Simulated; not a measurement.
# SrTiO3 (Tausonite, Pm-3m): from the cell to its phonons, part 2 of 2

Aim: the vibrations of SrTiO3 (Tausonite, Pm-3m), their spectra, and whether the structure is stable.

DFT PBEsol, scalar-relativistic, plane waves, PAW.

So far: Set-up; Bringing the structure to rest. The relaxed cell has a = 3.891 Å (conventional setting).

## Step 3: Relaxing to small forces for the phonons

Phonons need a cell at rest on their own settings, so the relaxation is repeated with tight tolerances on forces and stress, using the mesh and the filling of the phonon run that follows.

The input, input.yaml:

```yaml
crystal:
  lattice:
    - [3.8911368533, 0.0, 0.0]
    - [0.0, 3.8911368533, 0.0]
    - [0.0, 0.0, 3.8911368533]
  atoms:
    - { symbol: Sr, position: [0.5, 0.5, 0.5] }
    - { symbol: Ti, position: [0.0, 0.0, 0.0] }
    - { symbol: O, position: [0.5, 0.0, 0.0] }
    - { symbol: O, position: [0.0, 0.5, 0.0] }
    - { symbol: O, position: [0.0, 0.0, 0.5] }
kpoints:
  mp_grid: { grid: [6, 6, 6] }
hamiltonian:
  xc: pbesol
scf:
  occupations: { method: fixed }
output:
  forces: true
  stress: true
  eigenvalues: true
relax:
  adjacent_minimum: "off"
  f_tol: 0.001
  max_steps: 60
  cell: { stress_tol: 0.01 }
```

On the command line:

```console
$ dft run input.yaml --threads 8 --pin off --max-ram 14336MiB --backend cpu --events-out ev --progress --plain --runs-dir out
```

Numbers of over 12 decimals in the logs are rounded to 6 here.

Output:

```text
[...]
Crystal: 5 atoms, lattice volume = 58.915 Å³
Basis set: ecut = 420 eV, 1189 PW (Γ), exchange–correlation on 54×54×54 points (8 copies of the dense FFT grid, shifted against one another)
Bands: 25, of which v1, the nominal top of the filled ones, is band 20 counted from 1 (19 counted from 0)
Symmetry: 48 space group operations
[...]
k-points: 20 of 216
[...]
--- Relaxed structure (1 steps of the walk, 1 accepted, 1 SCFs on fresh bases) ---
[...]
cell:  # Å, volume = 58.9155 Å³
    - [3.8911368533, 0.0, 0.0]
    - [0.0, 3.8911368533, 0.0]
    - [0.0, 0.0, 3.8911368533]
  atoms:
    - { symbol: Sr, position: [0.500000, 0.500000, 0.500000] }
    - { symbol: Ti, position: [0.0, 0.0, 0.0] }
    - { symbol: O, position: [0.500000, 0.0, 0.0] }
    - { symbol: O, position: [0.0, 0.500000, 0.0] }
    - { symbol: O, position: [0.0, 0.0, 0.500000] }
[key lines of the parts left out:]
SCF converged after 9 iterations
Free energy (F): -7657.242261 eV
Fermi energy:    10.004115 eV
P = ⅓ Tr σ = -0.0019 GPa (-0.019 kbar)
```

The job ended after 0.93 s (8 threads of Arm Neoverse V2, shared host; peak memory 0.39 GiB; 5.1 s of CPU time).

Little changed from the start: no atom moved by 0.005 Å and no cell edge by 0.1 %.

Numbers from this step:

```
pressure : -0.001859 GPa
```

The forces vanish by symmetry and the pressure is -0.002 GPa, within the tolerances set. The cell now holds 11.78 Å³/atom.

## Step 4: Zone-centre response

The zone centre is the only wavevector solved here; it holds the modes that light can see, as far as symmetry allows. The response to a homogeneous field gives the Born charges and the dielectric tensor.

input.yaml: that of step 3 with these lines changed.

```diff
@@ -18,9 +18,6 @@
 output:
-  forces: true
-  stress: true
   eigenvalues: true
-relax:
-  adjacent_minimum: "off"
-  f_tol: 0.001
-  max_steps: 60
-  cell: { stress_tol: 0.01 }
+phonons:
+  method: dfpt
+  dielectric: true
+  rigid_motions: translations
```

Output:

```text
[...]
Crystal: 5 atoms, lattice volume = 58.915 Å³
Basis set: ecut = 420 eV, 1189 PW (Γ), exchange–correlation on 54×54×54 points (8 copies of the dense FFT grid, shifted against one another)
Bands: 25, of which v1, the nominal top of the filled ones, is band 20 counted from 1 (19 counted from 0)
Symmetry: 48 space group operations
k-points: 80 of 216 (irreducible under 2 space group operations, time reversal used)
[...]
SCF iter   1: F=—  HF=-7657.272897 eV  |F-HF|=—  |Δ(HF+E_count)|=         —  Δρ=1.69e-2  dr2=1.42e-1  ethr=1.77e-3  ⟨swp⟩=4.5  Hψ=8643  notcnv=0  defer=167
[...]
SCF iter   9: F=-7657.242261 eV  HF=-7657.242261 eV  |F-HF|=4.55e-12  |Δ(HF+E_count)|=  9.00e-11  Δρ=1.71e-7  dr2=1.38e-11  ethr=1.00e-12  ⟨swp⟩=13.9  Hψ=14027  notcnv=0
SCF 1 converged in 9 iterations: F = -7657.242261 eV  dr2 = 1.38e-11
[...]
DFPT response loops at Γ: preconditioner auto → none (the input reference at scf.mixing.eps_inf says where Resta's filter doesn't serve); β = 0.50; Broyden in place of MSR1
── the response to a field inside a basis, on 8×8×8 k-points: an SCF that follows is theirs, and a resumed run solves both again ──
Bands: 21, of which v1, the nominal top of the filled ones, is band 20 counted from 1 (19 counted from 0)
k-points: 20 of 512
[...]
Eigensolver: Dense (20 Hₖ)
SCF iter   1: F=—  HF=-7657.241095 eV  |F-HF|=—  |Δ(HF+E_count)|=         —  Δρ=5.36e-4  dr2=2.84e-5  ethr=1.00e-1
[...]
SCF iter   5: F=-7657.241099 eV  HF=-7657.241099 eV  |F-HF|=5.29e-9  |Δ(HF+E_count)|=   9.94e-9  Δρ=3.17e-6  dr2=8.59e-9  ethr=3.62e-10
SCF 1 converged in 5 iterations: F = -7657.241099 eV  dr2 = 8.59e-9
[...]
SCF converged after 9 iterations
Free energy (F): -7657.242261 eV
[...]
Internal energy: -7657.242261 eV  (E = F + TS)
E sigma→0 (E₀):  -7657.242261 eV
Fermi energy:    10.004116 eV
[...]
--- Band table (eV; the first three rows and the last of 80) ---
  k-point 0: bands = [... 16 lower, 8.7958, 9.6626, 9.6626, 9.6626, 11.8549, 11.8549, 11.8549, 14.4578, ... 1 higher]
  k-point 1: bands = [... 16 lower, 8.5560, 8.8855, 9.5089, 9.5089, 11.8978, 12.4537, 12.4537, 14.4665, ... 1 higher]
  k-point 2: bands = [... 16 lower, 7.8615, 8.1378, 9.3396, 9.3396, 11.9868, 13.4237, 13.4237, 14.4750, ... 1 higher]
  k-point 79: bands = [... 16 lower, 6.2070, 10.0041, 10.0041, 10.0041, 14.5678, 14.5678, 14.5678, 16.9415, ... 1 higher]
--- Phonons (Γ-DFPT): 4 representative perturbations + reference, on 80 of 216 k-points (Σ response iterations 14) ---
  k mesh reduced under 2 symmetry operations, with k and −k counted as one. Each operation leaves every solved perturbation unchanged. A smaller set is not considered because the run solves the response to a homogeneous field
  ASR residual: 2.535e-4 → 0.000e0 eV/Å²; symmetrization residual: 5.729e-6 eV/Å²
  ASR residual per site (eV/Å²): 2.53e-4 1.66e-4 6.73e-5 6.73e-5 6.73e-5
  Γ frequencies (cm⁻¹): -86.07 -86.07 -86.07 0.00 0.00 0.00 155.37 155.37 155.37 227.48 227.48 227.48 533.45 533.45 533.45
  ε∞ (high-frequency dielectric tensor):
        6.306816     0.000000    -0.000000
        0.000000     6.306816     0.000000
       -0.000000     0.000000     6.306816
  softest optical mode at Γ: -86.07 cm⁻¹; the repairs (sum rule, projections) moved no ω² at Γ by more than (1.61 cm⁻¹)²
  Born effective charges Z* (e; rows j = field, columns β = displacement):
    site 0:
         2.55522    0.00000    0.00000
        -0.00000    2.55522   -0.00000
        -0.00000    0.00000    2.55522
    site 1:
         7.30094    0.00000   -0.00000
        -0.00000    7.30094   -0.00000
        -0.00000    0.00000    7.30094
    site 2:
        -5.78392   -0.00000    0.00000
        -0.00000   -2.03612   -0.00000
        -0.00000    0.00000   -2.03612
    site 3:
        -2.03612   -0.00000   -0.00000
         0.00000   -5.78392    0.00000
         0.00000   -0.00000   -2.03612
    site 4:
        -2.03612    0.00000    0.00000
        -0.00000   -2.03612   -0.00000
         0.00000    0.00000   -5.78392
  Z* charge neutrality: 4.719e-3 e pre-enforcement
  solved inside a basis spanned on kpoints, on 8×8×8 k-points, its susceptibility summed on 10×10×10: ε∞ is read to err by 2.0e-2, Z* by 3.0e-2 e (field_mesh: kpoints solves on kpoints); Z* is corrected for what the basis lacks
  optical modes at Γ without the LO–TO term, one row a degenerate level:
      ω (cm⁻¹)  modes    IR ((D/Å)²/amu)
        -86.07      3           211.7190
        155.37      3             5.5250
        227.48      3             0.0000
        533.45      3            45.5788
  optical modes at Γ + LO–TO along q̂ = [1.0000, 0.0000, 0.0000]:
      ω (cm⁻¹)  modes    IR ((D/Å)²/amu)
        -86.07      2           141.1460
        152.48      1             0.0126
        155.37      2             3.6833
        227.48      3             0.0000
        446.29      1             7.9923
        533.45      2            30.3858
        762.72      1            79.6027
  optical modes at Γ + LO–TO along q̂ = [0.0000, 1.0000, 0.0000]:
      ω (cm⁻¹)  modes    IR ((D/Å)²/amu)
        -86.07      2           141.1460
        152.48      1             0.0126
        155.37      2             3.6833
        227.48      3             0.0000
        446.29      1             7.9923
        533.45      2            30.3858
        762.72      1            79.6027
  optical modes at Γ + LO–TO along q̂ = [0.0000, 0.0000, 1.0000]:
      ω (cm⁻¹)  modes    IR ((D/Å)²/amu)
        -86.07      2           141.1460
        152.48      1             0.0126
        155.37      2             3.6833
        227.48      3             0.0000
        446.29      1             7.9923
        533.45      2            30.3858
        762.72      1            79.6027
```

Run time: 17 s. Hardware: 8 threads; peak memory 0.8 GiB.

Numbers from this step:

```
sum-rule residual before enforcement                    : 2.53e-4 eV/Å²
miss of the charge sum rule                             : 0.004719 e
estimated error of the dielectric tensor                : 0.01975
estimated error of the Born charges                     : 0.03038 e
point group                                             : m-3m
highest optical mode at the zone centre (no LO-TO term) : 533.5 cm⁻¹
lowest optical zone-centre mode                         : -86.07 cm⁻¹
mean high-frequency dielectric constant                 : 6.307
largest Born charge (third of the trace)                : 7.301 e
top of the zone-centre spectrum with the field          : 762.7 cm⁻¹
```

Without the LO-TO term. Patterns of degenerate modes are one choice out of their space. The modes at Γ (shares of kinetic energy by element, %) (negative means imaginary):

```
mode  frequency (cm⁻¹)  symmetry  Sr %  Ti %  O %
   1             -86.1       T1u     6    24   69
   2             -86.1       T1u     6    24   69
   3             -86.1       T1u     6    24   69
   4               0.0  acoustic    48    26   26
   5               0.0  acoustic    48    26   26
   6               0.0  acoustic    48    26   26
   7             155.4       T1u    46    49    5
   8             155.4       T1u    46    49    5
   9             155.4       T1u    46    49    5
  10             227.5       T2u     0     0  100
  11             227.5       T2u     0     0  100
  12             227.5       T2u     0     0  100
  13             533.5       T1u     0     0  100
  14             533.5       T1u     0     0  100
  15             533.5       T1u     0     0  100
```

Displacements in mode 3 (-86.1 cm⁻¹), the largest set to 1:
```
Sr1  0.01  0.07  0.22
Ti2  0.02  0.18  0.58
O3  -0.03 -0.31 -1.00
O4  -0.03 -0.28 -1.00
O5  -0.03 -0.31 -0.92
```

Displacements in mode 11 (227.5 cm⁻¹), the largest set to 1:
```
Sr1  0.00  0.00  0.00
Ti2  0.00  0.00  0.00
O3   0.00  0.00 -1.00
O4  -0.02  0.00  1.00
O5   0.02  0.00  0.00
```

Optical modes at the zone centre, without and with the macroscopic field of the longitudinal modes; each column is sorted by frequency, so a row need not hold one and the same mode. Modes with and without the field, by row:

```
rank among optical modes  no field (cm⁻¹)  q along (1, 0, 0) (cm⁻¹)
                       1            -86.1                     -86.1
                       2            -86.1                     -86.1
                       3            -86.1                     152.5
                       4            155.4                     155.4
                       5            155.4                     155.4
                       6            155.4                     227.5
                       7            227.5                     227.5
                       8            227.5                     227.5
                       9            227.5                     446.3
                      10            533.5                     533.5
                      11            533.5                     533.5
                      12            533.5                     762.7
```

Born charge (rows field, columns displacement) (e), principal values of the symmetric part by kind of site:

```
atom  atoms with these values    low  middle   high   mean
 Sr1                        1   2.56    2.56   2.56   2.56
 Ti2                        1   7.30    7.30   7.30   7.30
  O3                        3  -5.78   -2.04  -2.04  -3.29
```

In full for O3:

```
-5.78  0.00  0.00
 0.00 -2.04  0.00
 0.00  0.00 -2.04
```

High-frequency dielectric tensor:

```
6.31 0.00 0.00
0.00 6.31 0.00
0.00 0.00 6.31
```

Transverse modes; imaginary modes are left out. Infrared lines, with heights relative to the strongest:

```
position (cm⁻¹)  label  relative intensity
            155    T1u                  12
            228    T2u                 0.0
            533    T1u                 100
```

Before it was imposed, the acoustic sum rule was missed by 2.5e-4 eV/Å² and the charge sum rule by 0.0047 e. Small misses are needed for a sound result but don't prove that mesh and cutoff are converged. The lowest optical mode is imaginary, 86.1i cm⁻¹, so the energy falls along it.

## Step 5: Outcome

```yaml
space_group_after_relaxation_within_0p01_a: Pm-3m
volume_per_atom: 11.8 Å³
gap_on_the_k_mesh: 1.85 eV
highest_optical_mode_at_the_zone_centre_no_lo_to_term: 533 cm⁻¹
top_of_the_zone_centre_spectrum_with_the_field: 763 cm⁻¹
lowest_optical_zone_centre_mode: -86.1 cm⁻¹
mean_high_frequency_dielectric_constant: 6.31
largest_born_charge_third_of_the_trace: 7.30 e
imaginary_modes_at_gamma_the_only_wavevector_solved: yes
```

A zone-centre mode is imaginary (86.1i cm⁻¹), so this structure is not a minimum of the energy. Without the field, the optical modes at Γ span -86 to 533 cm⁻¹ (negative means imaginary). No dispersion was computed. The highest mode in this list at Γ, 533.5 cm⁻¹, is mostly motion of O (100 % of the kinetic energy). With the macroscopic field of the longitudinal modes the top of the zone-centre spectrum lies at 763 cm⁻¹, against 533 cm⁻¹ without it. Among the real modes, the strongest infrared line is at 533 cm⁻¹. These are harmonic frequencies at zero temperature: anharmonic shifts, linewidths and thermal expansion are left out.

[Logs are printed without paths, hosts, clocks, repeated set-up lines and the standing remarks that a program may print on its own settings, such as how far it seeks lower states.]

[Hosts, paths, dates, database ids (printed as entryN), source tags and the programs' standing remarks are cut or masked in the printed files.]
